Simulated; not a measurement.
# MgB2C2 (Pnnm): V_C, q = +4, part 2 of 2

How does the lattice of MgB2C2 (Pnnm) respond to V_C at charge +4, and which states lie at the filling edge? The model is a cell of 80 host atoms with 1 C taken out.

Plane-wave PAW DFT, PBEsol; relaxation and single points of a defect supercell at fixed charge in a uniform background.

So far: Set-up; Relaxing the atoms, PBEsol.

### Step 3. Levels and charges at this geometry

Level of this step: plane-wave PAW DFT, PBEsol; single point of a charged defect supercell on the structure relaxed with PBEsol.

Defect states can disperse in a cell of this size, so the energy is taken again at a 2×2×2 shifted mesh, on the relaxed structure. This run also reports how far each state near the gap is spread.

The sampling is now a 2×2×2 shifted mesh.

The input, qp4.point/input.yaml:

```yaml
crystal:
  checkpoint: "../qp4.relax.run"
  host: checkpoint
total_charge: 4
basis:
  ecutwfc: 420
  xc_grid: 2
hamiltonian:
  xc: pbesol
kpoints:
  mp_grid: { grid: [2, 2, 2], shift: [0.5, 0.5, 0.5] }
scf:
  occupations: { method: fermi_dirac, width: 0.01 }
  max_iter: 60
output:
  forces: true
  eigenvalues: true
  charged_corrections:
    epsilon: [10.49, 6.47, 9.37]
    static_epsilon: [15.98, 10.31, 13.23]
    defect_position: [0.497092, 0.282568, 0.625]
  eigenstates: { localisation: true }
  populations: true
  band_densities: [{ bands: [v1, v1] }, { bands: [c1, c1] }]
  write_density: true
  write_potential: true
  volumetric_format: npy
  elf: true
checkpoint:
  read: "../qp4.relax.run"
  write: "../qp4.point.run"
  compress: false
  write_wavefunctions: false
  write_every: 100000
```

The run is started by

```bash
dft run input.yaml --threads 4 --pin off --max-ram 6594MiB --backend cpu --events-out ev --progress --plain --runs-dir out
```

Numbers of over 12 decimals in the logs are rounded to 6 here.

Output:

```text
[...]
crystal.checkpoint: the structure is that of <dir>, a `relax` run, at its step 14: its result, under pbesol at a charge of 4 e; 79 atoms read, 0 with a starting moment; crystal.structure_sha256 for this input is
[...]
Crystal: 79 atoms, lattice volume = 732.606 Å³
Basis set: ecut = 420 eV, 14317 PW (Γ), exchange–correlation on 120×120×150 points (8 copies of the dense FFT grid, shifted against one another)
Bands: 267, of which v1, the nominal top of the filled ones, is band 188 counted from 1 (187 counted from 0)
Symmetry: 1 space group operations
[...]
k-points: 4 of 8 (time reversal used)
[...]
Stability of the state it starts from, as read at its close in the unpolarized treatment: not read negative (Ritz values of 1 − χ₀K, real part plus size of imaginary part, from 1.1 to 1.4, by its mixing steps under no symmetry)
[...]
iter 1 solved again at ethr=1.61e-4 eV; its pass at ethr=3.10e-3 eV (dr2=6.04e-1 eV) is discarded
[...]
SCF iter  10: F=-43165.267592 eV  HF=-43165.267592 eV  |F-HF|=1.16e-10  |Δ(HF+E_count)|=   8.34e-9  Δρ=1.92e-7  dr2=2.32e-10  ethr=2.66e-11  ⟨swp⟩=18.5  Hψ=8578  notcnv=0
SCF 1 converged in 10 iterations: F = -43165.267592 eV  dr2 = 2.32e-10
[...]
SCF converged after 10 iterations
Free energy (F): -43165.267592 eV
[...]
Internal energy: -43165.257825 eV  (E = F + TS)
E sigma→0 (E₀):  -43165.262708 eV
Entropy (-TS):   -0.009768 eV (-0.124 meV/atom)
Fermi energy:    7.517165 eV
[...]
--- Forces (eV/Å), atoms counted from 1 ---
  atom   1  Mg     0.01600486    -0.07519203     0.00114487
  atom   2  Mg    -0.02568720    -0.09330645     0.00030307
  [... 39 atoms left out ...]
  atom  42  Mg     0.01987704    -0.13404641    -0.00040339
  [... 1 atom left out ...]
  atom  44  Mg    -0.08096553     0.15968379    -0.05246309
  atom  45  B     -0.42222983    -0.04985259     0.00272217
  [... 6 atoms left out ...]
  atom  52  B      0.03312382     0.01541856    -0.43224656
  [... 3 atoms left out ...]
  atom  56  C      0.29916896     0.19048005     0.08742040
  atom  57  C      0.07848586     0.04512267     0.51977050
  [... 5 atoms left out ...]
  atom  63  Mg    -0.08167917     0.15845036     0.05065787
  [... 7 atoms left out ...]
  atom  71  B      0.04073580     0.01392818     0.44576889
  [... 4 atoms left out ...]
  atom  76  C      0.29963488     0.19134829    -0.08943010
  atom  77  C      0.07659778     0.04513266    -0.52583942
  [... 2 atoms left out ...]
  max |Σ_I F_I| component: 2.13e-6 eV/Å
[...]
F Makov-Payne    = n/a  (the rows are of the electrons' constant alone; dft place-levels tells what screens the charge)
[...]
--- Band table (eV) ---
[...]
[... further k-points left out ...]
--- Löwdin populations: 79 sites ---
  site symbol       q [e]
     0     Mg      8.2951
     1     Mg      8.2954
  [... 39 atoms left out ...]
    41     Mg      8.3328
  [... 1 atom left out ...]
    43     Mg      8.3327
    44      B      3.2188
  [... 6 atoms left out ...]
    51      B      3.0784
  [... 3 atoms left out ...]
    55      C      4.5708
    56      C      4.5839
  [... 5 atoms left out ...]
    62     Mg      8.3328
  [... 7 atoms left out ...]
    70      B      3.0802
  [... 4 atoms left out ...]
    75      C      4.5709
    76      C      4.5837
  [... 2 atoms left out ...]
  spilling = 0.004939 (of n_electrons = 376.000000)
--- Band densities, each state counted as filled ---
  window                                       electrons  max residual (eV)  cut levels
  bands: [v1, v1]                               2.000000             2.7e-9           0
  bands: [c1, c1]                               2.000000             4.5e-5           0
```

It took 59 s on 4 threads of Arm Neoverse V2, shared host; peak memory 3.6 GiB; 3.8 min of CPU time.

In the SCF lines HF is the Harris–Foulkes energy and dr2 the Hartree energy of the density residual, in eV; the loop may stop once dr2 is under the threshold and the program's other checks hold. Hψ counts applications of the Hamiltonian.

Under PBEsol at a 2×2×2 shifted mesh the largest force component on this structure is 0.53 eV/Å, so it isn't at rest in these settings.

From eigenstates.tsv, first k-point; energies on the run's zero. The participation number counts the atoms that a state is spread over, of 79; bands count from 0.

| spin | band | energy (eV) | occupation | participation | largest share on | share |
| --- | --- | --- | --- | --- | --- | --- |
| both | 182 | 7.064 | 2.00 | 42.3 | C37 | 0.07 |
| both | 183 | 7.090 | 2.00 | 42.1 | C14 | 0.06 |
| both | 184 | 7.157 | 2.00 | 41.9 | C53 | 0.06 |
| both | 185 | 7.199 | 2.00 | 35.2 | C73 | 0.07 |
| both | 186 | 7.291 | 2.00 | 40.5 | C39 | 0.04 |
| both | 187 | 7.324 | 2.00 | 43.5 | B45 | 0.07 |
| both | 188 | 7.856 | 0.00 | 44.5 | C14 | 0.04 |
| both | 189 | 9.056 | 0.00 | 26.7 | B45 | 0.12 |
| both | 190 | 9.281 | 0.00 | 32.0 | B52 | 0.08 |
| both | 191 | 9.376 | 0.00 | 45.4 | B71 | 0.05 |
| both | 192 | 9.637 | 0.00 | 45.4 | B71 | 0.05 |

Valence electrons by atom (Löwdin), nearest atoms first, with the excess over far atoms of the same element, which can also hold differences between inequivalent host sites (the log counts sites from 0):

| atom | distance from the centre (Å) | electrons | excess |
| --- | --- | --- | --- |
| B45 | 1.68 | 3.219 | 0.123 |
| B71 | 1.81 | 3.080 | -0.016 |
| B52 | 1.82 | 3.078 | -0.017 |
| Mg63 | 2.33 | 8.333 | 0.037 |
| Mg44 | 2.33 | 8.333 | 0.037 |
| Mg42 | 2.38 | 8.333 | 0.037 |
| C77 | 2.71 | 4.584 | -0.006 |
| C76 | 2.71 | 4.571 | -0.019 |

Electrostatic potential energy in the ab plane at fractional z = 0.625, through the centre, with atoms of Mg and B and C within 0.45 Å of it. With pseudopotentials it is smooth inside the atoms' cores, unlike the true potential.

Ten even steps from '0' (-59 eV) to '9' (12 eV), each cell a mean:
```
999999999972016887314899
999999999987547897301689
899999999998888998622588
589999999999999999876763
058999999986799999999850
028999999951269999999972
458999999961038999999997
889999999984137889999999
999999999998777546899988
789999999999998301699876
378999899999998611488741
037987568999999864689840
026885225899999998899861
347886102799999999999986
888998523799999999999998
999999877899999999999999
799999999999999999999986
269999999999999999999961
038999999999999999999961
137878999999999999999985
777535899988899999999998
998401589876789999999999
999621489841268999999999
999875689840027998778999
```
Columns run along a (8.5 Å; values clipped at the 3rd and 97th percentile), rows up along b (8.5 Å). Atoms in or near the plane, at fractional coordinates: Mg at (0.99, 0.50), Mg at (0.50, 0.00), B at (0.29, 0.43), B at (0.81, 0.93), B at (0.20, 0.08), B at (0.69, 0.58), C at (0.00, 0.22), C at (0.50, 0.72), C at (0.00, 0.78).

Valence density in the ab plane at fractional z = 0.625, through the centre, with atoms of Mg and B and C within 0.45 Å of it. It is the smooth field of the valence electrons, not physical close to the nuclei.

Ten steps, logarithmic in the rise over the least value, from '_' (0 e/Å³) to '@' (24 e/Å³), each cell a mean:
```
________..........__::##@@##::....::::::::......
..____________________::++==..__..::::..::::::..
::..________________........______....::--------
--::..____________..::::....________....::--====
==--::__________..::----::::..__________..::====
====::..__________::--====--..____________..--==
----::..__________..--======--....__________..--
::::::..__________..::--====--::....________....
........____________..::--------::....________..
..____________________..::::----::::::..____..::
**::__..........________......::::::::::....++##
@@**......::::::....________....::::::::....++@@
@@##::....::::::::....__________............--%%
++==..__..::::..::::..______________....____..--
....______..::::::::..______________________....
....________..........____________________..::::
--::..____________..______________________::----
==--::..__________________________________::--==
====--....________________________________..--==
====----::..______________________________..::--
--------::::..______________________________..::
::::::--::::::....__::--::____________________..
......::::::::::....==####--____........________
____......::::::....++@@@@##......::::::....____
```
Columns run along a (8.5 Å), rows up along b (8.5 Å). Atoms in or near the plane, at fractional coordinates: Mg at (0.99, 0.50), Mg at (0.50, 0.00), B at (0.29, 0.43), B at (0.81, 0.93), B at (0.20, 0.08), B at (0.69, 0.58), C at (0.00, 0.22), C at (0.50, 0.72), C at (0.00, 0.78).

ELF in the ab plane at fractional z = 0.625, through the centre, with atoms of Mg and B and C within 0.45 Å of it. It is the smooth field of the valence electrons, not physical close to the nuclei.

Ten even steps from '_' (0.01) to '@' (0.91), each cell a mean:
```
--::::::------::..__..----==....==++::__::++**++
**==............______..::--..__--++::__..##%%##
%%**==..__________....::..______::==::__==@@@@%%
**##**--________..--++**++--..__..::----##@@@@##
..**##++..______::++########++::____..==##@@%%::
..++##++::____..--****----####++::____..++####==
****##++::______--****::__++%%##==::____::++####
##**++--..______::++##++==##@@@@++--::..__::==**
----::..________..--**##%%@@@@%%--::----..____::
__________..........==**%%%%@@++____--++::__....
--..__....::------::::==++**##--____--++::__--==
----__..----::--++++------======::::====::__----
--==..::++==____==##**==--::::--------::..__..--
----....++==____::##%%##==::....::::....______..
________--++::__::##%%%%**==::..____________....
++--..__..------==##%%%%##++--..________..::++**
####++::__..::--==**######**==..________::++**##
==####++::____..::==******++--..________--**##==
__++%%%%++::..__..::==++==--::..________--**##::
--##@@@@**--::........::--::..__________::++##**
##%%@@%%::..----::________..______________--**##
##%%%%**____--++::__..::..________......__..==**
++**##==____--++--__--====::____..::--::::..::--
::--====::::====--__----::--__..--====--------::
```
Columns run along a (8.5 Å), rows up along b (8.5 Å). Atoms in or near the plane, at fractional coordinates: Mg at (0.99, 0.50), Mg at (0.50, 0.00), B at (0.29, 0.43), B at (0.81, 0.93), B at (0.20, 0.08), B at (0.69, 0.58), C at (0.00, 0.22), C at (0.50, 0.72), C at (0.00, 0.78).

From the caveats of place-levels on the PBEsol run of this state at a 2×2×2 shifted mesh, each cut to its opening words:

- charge +4: how wide its charge is, is not read beside other atoms or cores, and a band state would take no correction
- charge +4: a band-filling correction moves a carrier to the host's band edge, which changes its energy by -1.688 eV
- charge +4: its alignment with the host at atomic sites is doubtful: the mean over the far sites moves by +0.1416 eV from their farther parts to their nearer, more than [...]
- charge +4: the host's ions (past the first shell or, of a walk that freed a part, those that it held) aren't shown at rest: they stand up to 0.077 Å off their sites, 0.25 [...]
- charge +4: its sublattices stand up to 0.0303 Å off the host's, which by the two runs' forces adds about +0.02 eV to its energy against the host's, and moves the band [...]
- charge +4: its displacements don't fall off away from the defect: farther atoms stand 0.026 Å off the host's places

### Step 4. Outcome

```
charge                                                                 : +4
total moment                                                           : none, the run has no spin polarisation
energy gained in the first finished relaxation of this state as set up : 3.10 eV, from the randomly displaced start
largest displacement from the ideal sites                              : 0.24 Å
atoms nearest to the centre                                            : B 1.68, B 1.81, B 1.82, Mg 2.33, Mg 2.33, Mg 2.38 Å
states at the filling edge                                             : filled in part
```

What this shows: At charge +4 the cell relaxes by 3.10 eV from its start (a figure that depends in part on that start) in its first finished relaxation; after the last one (PBEsol) atoms stand up to 0.24 Å from the ideal sites. place-levels (PBEsol) holds charge +4 at 0 μB, and puts (+4/+3) at -0.15 eV (with band filling) above the valence top, with a gap of 1.27 eV. The energy fell by 3.096 eV from the randomly displaced start; against the sites as typed, B52 ends farthest off, by 0.24 Å, once the mean shift is taken out. Under PBEsol at a 2×2×2 shifted mesh, some levels at the filling edge are filled in part, under a smearing of 0.01 eV. Under PBEsol at a 2×2×2 shifted mesh, the place-levels run that reads this state adds a band-filling term of -1.69 eV, which it does where it finds carriers beyond a band edge of the host. Keep in mind: the images are only 8.5 Å apart; PBEsol makes the gap too small and tends to spread out bound carriers; force components of up to 0.53 eV/Å remain in a run at the final settings.

[Logs are printed without paths, hosts, clocks, repeated set-up lines and the standing remarks that a program may print on its own settings, such as how far it seeks lower states.]

[Hosts, paths, dates, database ids (printed as entryN), source tags and the programs' standing remarks are cut or masked in the printed files.]

[A defect's name tells the site on which it was built; relaxed atoms can leave that site.]

[For some hosts the program warned that the k-mesh of the response run may be too coarse for force constants and the static dielectric constant; such warnings are not shown here.]
